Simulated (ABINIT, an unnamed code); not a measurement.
# LiF (P6_3mc): Bethe-Salpeter spectra with ABINIT, part 2 of 2

Aim: follow the lowest exciton of LiF (P6_3mc) as the mesh is refined.

ABINIT 10.8.3.22 (patched build) and the unnamed code; LDA and many-body steps on it, plane waves. Known limits of the many-body steps: not at the basis limit; coarse k mesh; bindings not settled in the k mesh.

So far. Step 9 (Dielectric constant by perturbation theory): The field response gives a mean ε∞ of 1.92, which the model screening below takes as its input. Step 11 (Empty states on the mesh, 3×3×4 mesh, 26 bands): On this mesh the gap is 7.936 eV.

### 13. Empty states on the mesh, 6×6×4 mesh, 26 bands

This step: DFT, LDA, plane waves, norm-conserving pseudopotentials.

The input, run.abi:

```
acell 3*1.0 Angstrom
rprim 
  3.060939817494 -0.000000000024 0.000000000000
  -1.530469908727 2.650851641417 0.000000000000
  0.000000000000 0.000000000000 4.807324570000
ntypat 2
znucl 3 9
natom 4
typat 1 1 2 2
xred 
  0.333333333333 0.666666666667 0.381154260000
  0.666666666667 0.333333333333 0.881154260000
  0.333333333333 0.666666666667 0.993843740000
  0.666666666667 0.333333333333 0.493843740000
pp_dirpath "pseudos"
pseudos "Li.upf, F.upf"
ecut 36
ngkpt 6 6 4
nshiftk 1
shiftk 0.11 0.21 0.31
kptopt 3
chksymbreak 0
iscf -2
irdden 1
istwfk *1
nband 26
nbdbuf 4
tolwfr 1e-09
nstep 60
prtvol 0
indata_prefix "in"
outdata_prefix "out"
tmpdata_prefix "tmp"
```

The run is started by

```console
$ abinit run.abi > log
```

This step gave:

```
gap                                                           : 7.768 eV
k of the valence top                                          : 0.0183, 0.035, 0.0775
k of the conduction bottom                                    : 0.0183, 0.035, 0.0775
least direct gap                                              : 7.768 eV
k points computed                                             : 144
lowest point of the top converged band, above the valence top : 26.63 eV
```

On this mesh the gap is 7.768 eV.

### 14. Denser, shifted k mesh (6×6×4)

This step: Bethe-Salpeter equation on LDA with a scissors shift, plane waves, norm-conserving pseudopotentials.

Edit run.abi of step 13 so:

```diff
@@ -22,10 +22,23 @@
 chksymbreak 0
-iscf -2
+istwfk *1
+occopt 1
+irdwfk 1
+optdriver 99
+bs_calctype 1
+mbpt_sciss 4.695 eV
+bs_loband 5
+nband 12
+bs_exchange_term 1
+bs_coulomb_term 21
+bs_coupling 0
+bs_algorithm 2
+bs_freq_mesh 0 18 0.1 eV
+zcut 0.15 eV
+ecuteps 3
+ecutwfn 18
+inclvkb 2
+mdf_epsinf 1.92
 irdden 1
-istwfk *1
-nband 26
-nbdbuf 4
-tolwfr 1e-09
-nstep 60
-prtvol 0
+bs_haydock_niter 300
+bs_haydock_tol -0.02 0
 indata_prefix "in"
```

The run is started by

```console
$ abinit run.abi > log
```

Numbers from this step:

- direct gap of the transition levels: 12.46 eV
- transitions in the window: 1728
- Coulomb term of one mesh cell: 1.197 eV

### 15. Screening cutoff above the file's

Edit run.abi of step 14 so:

```diff
@@ -17,6 +17,6 @@
 ecut 36
-ngkpt 6 6 4
+ngkpt 3 3 2
 nshiftk 1
-shiftk 0.11 0.21 0.31
-kptopt 3
+shiftk 0 0 0
+kptopt 1
 chksymbreak 0
@@ -31,14 +31,11 @@
 bs_exchange_term 1
-bs_coulomb_term 21
+bs_coulomb_term 11
 bs_coupling 0
-bs_algorithm 2
-bs_freq_mesh 0 18 0.1 eV
+bs_algorithm 1
+bs_freq_mesh 0 15 0.1 eV
 zcut 0.15 eV
-ecuteps 3
+ecuteps 10.8
 ecutwfn 18
 inclvkb 2
-mdf_epsinf 1.92
-irdden 1
-bs_haydock_niter 300
-bs_haydock_tol -0.02 0
+irdscr 1
 indata_prefix "in"
```

The run is started by

```console
$ abinit run.abi > log
```

The run ended normally, though the input holds a fault or crude settings.

The fault put into this input: screening cutoff above the file's.

### 16. The runs together

```
                                   run   mesh  transitions  broadening (eV)  direct gap (eV)  lowest state (eV)  binding (eV)  mesh cell's term (eV)  tallest peak (eV)  height
                              excitons  3×3×2          216             0.15           12.324              9.798         2.526                  2.494               9.90    4.15
            triplet (no exchange term)  3×3×2          216             0.15           12.324              9.740         2.584                  2.494                  -       -
                   beyond Tamm-Dancoff  3×3×2          216             0.15           12.324              9.800         2.524                  2.494               9.90    4.14
RPA with local fields (no direct term)  3×3×2          216             0.15           12.324                  -             -                      -              15.80    6.46
                       model screening  3×3×2          216             0.15           12.324                  -             -                  2.395              11.90    3.96
        denser, shifted k mesh (3×3×4)  3×3×4          432             0.15           12.631                  -             -                  1.901              10.50    5.51
        denser, shifted k mesh (6×6×4)  6×6×4         1728             0.15           12.464                  -             -                  1.197              10.40    6.02
```

### 17. Results

| Property | Result |
| --- | --- |
| excitons | lowest state 9.798 eV (not settled in the k mesh) |
| triplet (no exchange term) | lowest state 9.740 eV (not settled in the k mesh) |
| beyond Tamm-Dancoff | lowest state 9.800 eV (not settled in the k mesh) |
| RPA with local fields (no direct term) | tallest peak 15.8 eV |
| model screening | tallest peak 11.9 eV |
| denser, shifted k mesh (3×3×4) | tallest peak 10.5 eV |
| denser, shifted k mesh (6×6×4) | tallest peak 10.4 eV |

On the 3×3×2 mesh the lowest exciton lies at 9.798 eV, 2.526 eV below the direct gap; one cell of the mesh carries a screened Coulomb term of 2.49 eV by a cubic estimate, rough for this lattice, so this binding is not shown settled. Triplet (no exchange term), against «excitons (3×3×2)»: the lowest state moves by −0.058 eV (keys changed: bs_exchange_term and bs_freq_mesh). Triplets are dark. Beyond Tamm-Dancoff, against «excitons (3×3×2)»: the lowest state stays within 0.01 eV (keys changed: bs_coupling and bs_freq_mesh). RPA with local fields (no direct term), against «excitons (3×3×2)»: the tallest peak goes from 9.90 eV to 15.80 eV (keys changed: bs_coulomb_term, bs_algorithm, bs_haydock_niter and bs_haydock_tol). Model screening, against «excitons (3×3×2)»: the tallest peak goes from 9.90 eV to 11.90 eV (keys changed: bs_coulomb_term, bs_algorithm, irdscr, mdf_epsinf, irdden, bs_haydock_niter and bs_haydock_tol). Denser, shifted k mesh (3×3×4), against «model screening (3×3×2)»: the tallest peak goes from 11.90 eV to 10.50 eV (keys changed: ngkpt, shiftk, kptopt, bs_freq_mesh and ecuteps). Denser, shifted k mesh (6×6×4), against «denser, shifted k mesh (3×3×4)»: the tallest peak goes from 10.50 eV to 10.40 eV (keys changed: ngkpt and bs_freq_mesh). For «beyond Tamm-Dancoff» the program prints the energy to 0.01 eV alone, so further digits and smaller shifts mean nothing. A rigid shift treats all transitions alike. In the G0W0 table the openings from the upper filled bands to the empty bands at the same k run from +4.70 to +5.46 eV (median +5.08), where the shift is +4.70 eV, so peaks stand off by such differences. Lines within a few meV of each other can be one level split by numerical noise, or distinct levels. Screening is static and electronic alone, and only transitions inside the band window count. The 3×3×2 mesh is coarse for this cell, which bears on the long-range parts of exchange and screening.

[Paths, hosts, dates, memory and timing lines, banners, echoed tables and standing remarks are left out of the program output.]

[Logs are printed without paths, hosts, clocks, repeated set-up lines and the standing remarks that a program may print on its own settings, such as how far it seeks lower states.]

[Runs of the session that timed out or met a known fault of the program may be left out.]

[Hosts, paths, dates, database ids (printed as entryN), source tags and the programs' standing remarks are cut or masked in the printed files.]

[G0W0 gaps are taken among the corrected bands and points alone; a level outside them can change the order at an edge.]

[Where the unnamed code stands beside ABINIT at settings called matched, ABINIT's density can come from a denser mesh and the files from another edition; pairs whose starting gaps differed by over 0.03 eV were left out, so agreement reads better than it is.]
